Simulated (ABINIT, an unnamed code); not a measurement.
**K2LiGaF6 (Fm-3m): one start, several treatments of the self-energy**

How much does the gap of K2LiGaF6 (Fm-3m) depend on the approximation to the self-energy?

Method: PBEsol and many-body steps on it, plane waves, in ABINIT 10.8.3.

### Step 1. The structure

Symmetry: Fm-3m, No. 225, cubic system. Conventional cell: a = 8.108 Å, b = 8.108 Å, c = 8.108 Å, α = 90.00°, β = 90.00°, γ = 90.00°. K has 12 F at 2.87 Å nearest. Nearest to Li lie 6 F at 2.12 Å. Nearest to Ga lie 6 F at 1.93 Å. Nearest to F lie 1 Ga at 1.93 Å and 1 Li at 2.12 Å and 4 K at 2.87 Å. Farther neighbours and most contacts between anions are not listed.

Coordinates:

```cif
data_structure
_symmetry_space_group_name_H-M 'Fm-3m'
_symmetry_Int_Tables_number 225
_cell_length_a 8.1084
_cell_length_b 8.1084
_cell_length_c 8.1084
_cell_angle_alpha 90.000
_cell_angle_beta 90.000
_cell_angle_gamma 90.000
_cell_volume 533.10
loop_
_atom_site_label
_atom_site_type_symbol
_atom_site_symmetry_multiplicity
_atom_site_Wyckoff_symbol
_atom_site_fract_x
_atom_site_fract_y
_atom_site_fract_z
_atom_site_occupancy
K1 K 8 c 0.25000 0.25000 0.75000 1
Li1 Li 4 b 0.50000 0.00000 0.00000 1
Ga1 Ga 4 a 0.00000 0.00000 0.00000 1
F1 F 24 e 0.23849 0.00000 0.00000 1
```

The cell and positions are those that the Materials Project relaxed with its own functionals (PBE, PBE+U or r2SCAN), kept fixed.

### Step 2. Empty states on the mesh, 2×2×2 mesh, 282 bands

This step: ABINIT 10.8.3; DFT, PBEsol, plane waves, norm-conserving pseudopotentials.

The sums over transitions need many empty states on a uniform mesh; this step solves for them.

Contents of run.abi:

```
acell 3*1.0 Angstrom
rprim 
  -0.000000000000 4.054210000000 4.054210000000
  4.054210000000 -0.000000000000 4.054210000000
  4.054210000000 4.054210000000 -0.000000000000
ntypat 4
znucl 19 3 31 9
natom 10
typat 1 1 2 3 4 4 4 4 4 4
xred 
  0.750000000000 0.750000000000 0.750000000000
  0.250000000000 0.250000000000 0.250000000000
  0.500000000000 0.500000000000 0.500000000000
  0.000000000000 0.000000000000 0.000000000000
  0.761506000000 0.238494000000 0.238494000000
  0.238494000000 0.238494000000 0.761506000000
  0.238494000000 0.761506000000 0.761506000000
  0.238494000000 0.761506000000 0.238494000000
  0.761506000000 0.238494000000 0.761506000000
  0.761506000000 0.761506000000 0.238494000000
pp_dirpath "pseudos"
pseudos "K.upf, Li.upf, Ga.upf, F.upf"
ecut 45
ngkpt 2 2 2
nshiftk 1
shiftk 0 0 0
kptopt 1
chksymbreak 0
iscf -2
irdden 1
istwfk *1
nband 282
nbdbuf 24
tolwfr 1e-09
nstep 60
prtvol 0
indata_prefix "in"
outdata_prefix "out"
tmpdata_prefix "tmp"
```

The run is started by

```
$ OMP_NUM_THREADS=1 mpirun -n 3 abinit run.abi > log
```

Numbers of over 12 decimals in the logs are rounded to 6 here.

Output:

```text
.Version 10.8.3 of ABINIT. v10.8.2 released Aug 2026.

 Symmetries : space group Fm -3 m (#225); Bravais cF (face-center cubic)
[... echo of the input left out ...]
== DATASET  1 ==================================================================
-   mpi_nproc: 3, omp_nthreads: 1 (-1 if OMP is not activated)

--- !DatasetInfo
iteration_state: {dtset: 1, }
dimensions: {natom: 10, nkpt: 3, mband: 282, nsppol: 1, nspinor: 1, nspden: 1, mpw: 12986, }
cutoff_energies: {ecut:  45.0, pawecutdg:  -1.0, }
[...]
2.88599    2.88599    2.88599    2.90654    2.90654    2.90654    2.91898    2.92747
   2.92901    2.92901    2.94772    2.94772    2.94772    3.03991    3.04053    3.04352
   3.06015    3.06910
 prteigrs : prtvol=0 or 1, do not print more k-points.

== END DATASET(S) ==============================================================
================================================================================

 -outvars: echo values of variables after computation  --------
            nband         282
             nkpt           3
          spgroup         225
 [... the other variables as echoed above ...]

 Calculation completed.
```

The job ended after 4 min (3 MPI ranks of Intel Xeon Platinum 8375C at 2.90GHz (Ice Lake), shared host; peak memory 0.5 GiB; 12 min of CPU time).

This step gave:

```
gap                                                           : 6.016 eV
k of the valence top                                          : 0, 0, 0
k of the conduction bottom                                    : 0, 0, 0
least direct gap                                              : 6.016 eV
k points computed                                             : 3
lowest point of the top converged band, above the valence top : 76.5141 eV
```

On this mesh the gap is 6.016 eV.

The density comes from a self-consistent run that is not shown.

### Step 3. Screening, 2×2×2 mesh, 130 bands, screening to 114.3 eV

The RPA dielectric matrix is built and inverted for each q.

This step: RPA screening on PBEsol, plane waves, norm-conserving pseudopotentials.

run.abi, as its differences from that of step 2:

```diff
@@ -28,10 +28,11 @@
 chksymbreak 0
-iscf -2
-irdden 1
 istwfk *1
-nband 282
-nbdbuf 24
-tolwfr 1e-09
-nstep 60
-prtvol 0
+occopt 1
+irdwfk 1
+optdriver 3
+nband 130
+ecuteps 4.2
+inclvkb 2
+awtr 1
+symchi 1
 indata_prefix "in"
```

The run is started by

```
$ OMP_NUM_THREADS=1 mpirun -n 4 abinit run.abi > log
```

Output:

```text
.Version 10.8.3 of ABINIT. v10.8.2 released Aug 2026.

 Symmetries : space group Fm -3 m (#225); Bravais cF (face-center cubic)
[... echo of the input left out ...]
== DATASET  1 ==================================================================
-   mpi_nproc: 4, omp_nthreads: 1 (-1 if OMP is not activated)

--- !DatasetInfo
iteration_state: {dtset: 1, }
dimensions: {natom: 10, nkpt: 3, mband: 130, nsppol: 1, nspinor: 1, nspden: 1, mpw: 12986, }
cutoff_energies: {ecut:  45.0, pawecutdg:  -1.0, }
electrons: {nelect:   8.40000000E+01, charge:   0.00000000E+00, occopt:   1.00000000E+00, tsmear:   1.00000000E-02, }

 SCREENING: Calculation of the susceptibility and dielectric matrices

 Based on a program developped by R.W. Godby, V. Olevano, G. Onida, and L. Reining.
 Incorporated in ABINIT by V. Olevano, G.-M. Rignanese, and M. Torrent.
.Using double precision arithmetic ; gwpc =  8

[... cell and pseudopotentials left out ...]
--------------------------------------------------------------------------------

 ==== K-mesh for the wavefunctions ====
 Number of points in the irreducible wedge :     3
[... list of points left out ...]
 Together with 48 symmetry operations and time-reversal symmetry
 yields     8 points in the full Brillouin Zone.

 ==== Q-mesh for the screening function ====
 Number of points in the irreducible wedge :     3
[... list of points left out ...]
 Together with 48 symmetry operations and time-reversal symmetry
 yields     8 points in the full Brillouin Zone.

 setmesh: FFT mesh size selected  =    45x   45x   45
          total number of points  =        91125

 vcoul_init : cutoff-mode = AUXILIARY_FUNCTION
 q-points for optical limit:   1
     1)      0.000010    0.000020    0.000030

- screening: taking advantage of time-reversal symmetry
- Maximum band index for partially occupied states nbvw = 42
- Remaining bands to be divided among processors   nbcw = 88
- Number of bands treated by each node ~22

 Number of electrons calculated from density =   84.0000; Expected =   84.0000
 average of density, n =  0.093397
 r_s =    1.3673
 omega_plasma =   29.4797 [eV]

 calculating chi0 at frequencies [eV] :
  1    0.000000E+00    0.000000E+00
  2    0.000000E+00    2.947967E+01

--------------------------------------------------------------------------------
  q-point number  1        q = ( 0.000000, 0.000000, 0.000000) [r.l.u.]
--------------------------------------------------------------------------------
[... chi0 elements left out ...]
 For q-point:  0.000010 0.000020 0.000030
  dielectric constant =   2.0873
  dielectric constant without local fields =   2.2601

  Average fulfillment of the sum rule on Im[epsilon] for q-point    1 :     32.37  [%]
[... wings left out ...]
  q-point number  2        q = ( 0.500000, 0.000000, 0.000000) [r.l.u.]
--------------------------------------------------------------------------------
[... chi0 elements left out ...]
  Average fulfillment of the sum rule on Im[epsilon] for q-point    2 :     36.95  [%]

 [... 1 further q-points ...]
```

The job ended after 56 s (4 MPI ranks; peak memory 2.3 GiB; 3.7 min of CPU time).

This step gave:

- ε∞ with local fields, on this mesh, along the program's q direction: 2.087
- the same without local fields: 2.260
- plasma frequency: 29.48 eV
- plane waves in the screening matrix: 339

Local fields lower ε∞ by 8 %. On a Γ-centred mesh this coarse the value itself is usually too large, while a short band sum pulls it down.

### Step 4. G0W0, Godby-Needs plasmon pole

The self-energy is evaluated for the states that the input lists, and the levels follow from it, in one-shot runs by the linearised quasiparticle equation.

This step: G0W0 on PBEsol, plane waves, norm-conserving pseudopotentials.

run.abi, as its differences from that of step 3:

```diff
@@ -31,8 +31,15 @@
 irdwfk 1
-optdriver 3
+optdriver 4
 nband 130
+gwcalctyp 0
+ecutsigx 45
+symsigma 1
+nkptgw 1
+kptgw 
+  0.0000000000 0.0000000000 0.0000000000
+bdgw 
+  40 46
 ecuteps 4.2
-inclvkb 2
-awtr 1
-symchi 1
+irdscr 1
+ppmodel 1
 indata_prefix "in"
```

Output:

```text
.Version 10.8.3 of ABINIT. v10.8.2 released Aug 2026.

 Symmetries : space group Fm -3 m (#225); Bravais cF (face-center cubic)
[... echo of the input left out ...]
== DATASET  1 ==================================================================
-   mpi_nproc: 4, omp_nthreads: 1 (-1 if OMP is not activated)

--- !DatasetInfo
iteration_state: {dtset: 1, }
dimensions: {natom: 10, nkpt: 3, mband: 130, nsppol: 1, nspinor: 1, nspden: 1, mpw: 12986, }
cutoff_energies: {ecut:  45.0, pawecutdg:  -1.0, }
electrons: {nelect:   8.40000000E+01, charge:   0.00000000E+00, occopt:   1.00000000E+00, tsmear:   1.00000000E-02, }

 SIGMA: Calculation of the GW corrections

 Based on a program developped by R.W. Godby, V. Olevano, G. Onida, and L. Reining.
 Incorporated in ABINIT by V. Olevano, G.-M. Rignanese, and M. Torrent.
.Using double precision arithmetic ; gwpc =  8

[... cell and pseudopotentials left out ...]
--------------------------------------------------------------------------------

 ==== K-mesh for the wavefunctions ====
 Number of points in the irreducible wedge :     3
[... list of points left out ...]
 Together with 48 symmetry operations and time-reversal symmetry
 yields     8 points in the full Brillouin Zone.

 ==== Q-mesh for screening function ====
 Number of points in the irreducible wedge :     3
[... list of points left out ...]
 Together with 48 symmetry operations and time-reversal symmetry
 yields     8 points in the full Brillouin Zone.

 vcoul_init : cutoff-mode = AUXILIARY_FUNCTION
 q-points for optical limit:   1
     1)      0.000010    0.000020    0.000030
 setmesh: FFT mesh size selected  =    72x   72x   72
          total number of points  =       373248

 Number of electrons calculated from density =   84.0000; Expected =   84.0000
 average of density, n =  0.093397
 r_s =    1.3673
 omega_plasma =   29.4797 [eV]

 === KS Band Gaps ===
  >>>> For spin  1
   Minimum direct gap =   6.0157 [eV], located at k-point      :   0.0000  0.0000  0.0000
   Fundamental gap    =   6.0157 [eV], Top of valence bands at :   0.0000  0.0000  0.0000
                                       Bottom of conduction at :   0.0000  0.0000  0.0000
 SIGMA fundamental parameters:
 PLASMON POLE MODEL  1
 number of plane-waves for SigmaX                12939
 number of plane-waves for SigmaC and W            339
 number of plane-waves for wavefunctions         12939
 number of bands                                   130
 number of independent spin polarizations            1
 number of spinorial components                      1
 number of k-points in IBZ                           3
 number of q-points in IBZ                           3
 number of symmetry operations                      48
 number of k-points in BZ                            8
 number of q-points in BZ                            8
 number of frequencies for dSigma/dE                 9
 frequency step for dSigma/dE [eV]                0.25
 number of omega for Sigma on real axis              0
 max omega for Sigma on real axis  [eV]           0.00
 zcut for avoiding poles [eV]                     0.10

 EPSILON^-1 parameters (SCR file):
 dimension of the eps^-1 matrix on file            339
 dimension of the eps^-1 matrix used               339
 number of plane-waves for wavefunctions         12939
 number of bands                                   130
 number of q-points in IBZ                           3
 number of frequencies                               2
 number of real frequencies                          1
 number of imag frequencies                          1

 matrix elements of self-energy operator (all in [eV])

 Perturbative Calculation

--- !SelfEnergy_ee
iteration_state: {dtset: 1, }
kpoint     : [   0.000,    0.000,    0.000, ]
spin       : 1
KS_gap     :    6.016
QP_gap     :   10.145
Delta_QP_KS:    4.129
data: !SigmaeeData |
     Band     E0 <VxcDFT>   SigX SigC(E0)      Z dSigC/dE  Sig(E)    E-E0       E
       40   0.077 -22.688 -30.160   5.262   0.816  -0.226 -24.491  -1.803  -1.726
       41   0.077 -22.688 -30.160   5.262   0.816  -0.226 -24.491  -1.803  -1.726
       42   0.077 -22.688 -30.160   5.262   0.816  -0.226 -24.491  -1.803  -1.726
       43   6.093 -14.056  -9.138  -2.289   0.885  -0.130 -11.730   2.326   8.418
       44   9.949 -11.211  -5.658  -2.600   0.895  -0.117  -8.566   2.644  12.593
       45   9.949 -11.211  -5.658  -2.600   0.895  -0.117  -8.566   2.644  12.593
       46   9.949 -11.211  -5.658  -2.600   0.895  -0.117  -8.566   2.644  12.593

== END DATASET(S) ==============================================================
================================================================================

 -outvars: echo values of variables after computation  --------
           etotal      0.0000000000E+00
            nband         130
             nkpt           3
          spgroup         225
 [... the other variables as echoed above ...]

 Calculation completed.
```

Elapsed: 11 s, on 4 MPI ranks; peak memory 2.2 GiB.

This step gave:

| Item | Value |
| --- | --- |
| G0W0 gap on the points computed | 10.14 eV |
| starting gap on the mesh | 6.016 eV |
| k of the valence top | 0, 0, 0 |
| k of the conduction bottom | 0, 0, 0 |
| Z at the valence top | 0.816 |
| Z at the conduction bottom | 0.885 |
| least direct G0W0 gap on the computed points | 10.14 eV |

The gap on the mesh goes from 6.02 eV to 10.14 eV, a correction of +4.13 eV.

### Step 5. G0W0, Hybertsen-Louie plasmon pole

run.abi, as its differences from that of step 4:

```diff
@@ -43,3 +43,3 @@
 irdscr 1
-ppmodel 1
+ppmodel 2
 indata_prefix "in"
```

Output:

```text
.Version 10.8.3 of ABINIT. v10.8.2 released Aug 2026.

 Symmetries : space group Fm -3 m (#225); Bravais cF (face-center cubic)
[... echo of the input left out ...]
== DATASET  1 ==================================================================
-   mpi_nproc: 4, omp_nthreads: 1 (-1 if OMP is not activated)

--- !DatasetInfo
iteration_state: {dtset: 1, }
dimensions: {natom: 10, nkpt: 3, mband: 130, nsppol: 1, nspinor: 1, nspden: 1, mpw: 12986, }
cutoff_energies: {ecut:  45.0, pawecutdg:  -1.0, }
electrons: {nelect:   8.40000000E+01, charge:   0.00000000E+00, occopt:   1.00000000E+00, tsmear:   1.00000000E-02, }

 SIGMA: Calculation of the GW corrections

 Based on a program developped by R.W. Godby, V. Olevano, G. Onida, and L. Reining.
 Incorporated in ABINIT by V. Olevano, G.-M. Rignanese, and M. Torrent.
.Using double precision arithmetic ; gwpc =  8

[... cell and pseudopotentials left out ...]
--------------------------------------------------------------------------------

 ==== K-mesh for the wavefunctions ====
 Number of points in the irreducible wedge :     3
[... list of points left out ...]
 Together with 48 symmetry operations and time-reversal symmetry
 yields     8 points in the full Brillouin Zone.

 ==== Q-mesh for screening function ====
 Number of points in the irreducible wedge :     3
[... list of points left out ...]
 Together with 48 symmetry operations and time-reversal symmetry
 yields     8 points in the full Brillouin Zone.

 vcoul_init : cutoff-mode = AUXILIARY_FUNCTION
 q-points for optical limit:   1
     1)      0.000010    0.000020    0.000030
 setmesh: FFT mesh size selected  =    72x   72x   72
          total number of points  =       373248

 Number of electrons calculated from density =   84.0000; Expected =   84.0000
[...]
number of q-points in BZ                            8
 number of frequencies for dSigma/dE                 9
 frequency step for dSigma/dE [eV]                0.25
 number of omega for Sigma on real axis              0
 max omega for Sigma on real axis  [eV]           0.00
 zcut for avoiding poles [eV]                     0.10

 EPSILON^-1 parameters (SCR file):
 dimension of the eps^-1 matrix on file            339
 dimension of the eps^-1 matrix used               339
 number of plane-waves for wavefunctions         12939
 number of bands                                   130
 number of q-points in IBZ                           3
 number of frequencies                               2
 number of real frequencies                          1
 number of imag frequencies                          1

 matrix elements of self-energy operator (all in [eV])

 Perturbative Calculation

--- !SelfEnergy_ee
iteration_state: {dtset: 1, }
kpoint     : [   0.000,    0.000,    0.000, ]
spin       : 1
KS_gap     :    6.016
QP_gap     :   10.728
Delta_QP_KS:    4.712
data: !SigmaeeData |
     Band     E0 <VxcDFT>   SigX SigC(E0)      Z dSigC/dE  Sig(E)    E-E0       E
       40   0.077 -22.688 -30.160   4.613   0.895  -0.117 -25.247  -2.559  -2.482
       41   0.077 -22.688 -30.160   4.613   0.895  -0.117 -25.247  -2.559  -2.482
       42   0.077 -22.688 -30.160   4.613   0.895  -0.117 -25.247  -2.559  -2.482
       43   6.093 -14.056  -9.138  -2.592   0.926  -0.080 -11.903   2.153   8.246
       44   9.949 -11.211  -5.658  -2.762   0.931  -0.074  -8.612   2.599  12.547
       45   9.949 -11.211  -5.658  -2.762   0.931  -0.074  -8.612   2.599  12.547
       46   9.949 -11.211  -5.658  -2.762   0.931  -0.074  -8.612   2.599  12.547

== END DATASET(S) ==============================================================
================================================================================

 -outvars: echo values of variables after computation  --------
           etotal      0.0000000000E+00
            nband         130
             nkpt           3
          spgroup         225
 [... the other variables as echoed above ...]

 Calculation completed.
```

Run time: 11 s. Hardware: 4 MPI ranks; peak memory 2.2 GiB; 44 s of CPU time.

This step gave:

- G0W0 gap on the points computed: 10.73 eV
- starting gap on the mesh: 6.016 eV
- k of the valence top: 0, 0, 0
- k of the conduction bottom: 0, 0, 0
- Z at the valence top: 0.895
- Z at the conduction bottom: 0.926
- least direct G0W0 gap on the computed points: 10.73 eV

Against G0W0 in ABINIT (2×2×2 mesh, 130 bands, screening to 114.3 eV, Godby-Needs plasmon pole), the gap moves by +0.584 eV.

### Step 6. G0W0, von der Linden-Horsch plasmon pole

run.abi, as its differences from that of step 5:

```diff
@@ -43,3 +43,3 @@
 irdscr 1
-ppmodel 2
+ppmodel 3
 indata_prefix "in"
```

Output:

```text
.Version 10.8.3 of ABINIT. v10.8.2 released Aug 2026.

 Symmetries : space group Fm -3 m (#225); Bravais cF (face-center cubic)
[... echo of the input left out ...]
== DATASET  1 ==================================================================
-   mpi_nproc: 4, omp_nthreads: 1 (-1 if OMP is not activated)

--- !DatasetInfo
iteration_state: {dtset: 1, }
dimensions: {natom: 10, nkpt: 3, mband: 130, nsppol: 1, nspinor: 1, nspden: 1, mpw: 12986, }
cutoff_energies: {ecut:  45.0, pawecutdg:  -1.0, }
[...]
44   9.949 -11.211  -5.658  -2.734   0.943  -0.060  -8.551   2.660  12.608
       45   9.949 -11.211  -5.658  -2.734   0.943  -0.060  -8.551   2.660  12.608
       46   9.949 -11.211  -5.658  -2.734   0.943  -0.060  -8.551   2.660  12.608

== END DATASET(S) ==============================================================
================================================================================

 -outvars: echo values of variables after computation  --------
           etotal      0.0000000000E+00
            nband         130
             nkpt           3
          spgroup         225
 [... the other variables as echoed above ...]

 Calculation completed.
```

Elapsed: 10 s, on 4 MPI ranks; peak memory 1.9 GiB.

This step gave:

```
G0W0 gap on the points computed              : 10.38 eV
starting gap on the mesh                     : 6.016 eV
k of the valence top                         : 0, 0, 0
k of the conduction bottom                   : 0, 0, 0
least direct G0W0 gap on the computed points : 10.38 eV
```

Against G0W0 in ABINIT (2×2×2 mesh, 130 bands, screening to 114.3 eV, Godby-Needs plasmon pole), the gap moves by +0.231 eV.

(Continued in part 2 of 2.)

[Paths, hosts, dates, memory and timing lines, banners, echoed tables and standing remarks are left out of the program output.]

[Logs are printed without paths, hosts, clocks, repeated set-up lines and the standing remarks that a program may print on its own settings, such as how far it seeks lower states.]

[Runs of the session that timed out or met a known fault of the program may be left out.]

[Hosts, paths, dates, database ids (printed as entryN), source tags and the programs' standing remarks are cut or masked in the printed files.]

[G0W0 gaps are taken among the corrected bands and points alone; a level outside them can change the order at an edge.]

[Where the unnamed code stands beside ABINIT at settings called matched, ABINIT's density can come from a denser mesh and the files from another edition; pairs whose starting gaps differed by over 0.03 eV were left out, so agreement reads better than it is.]
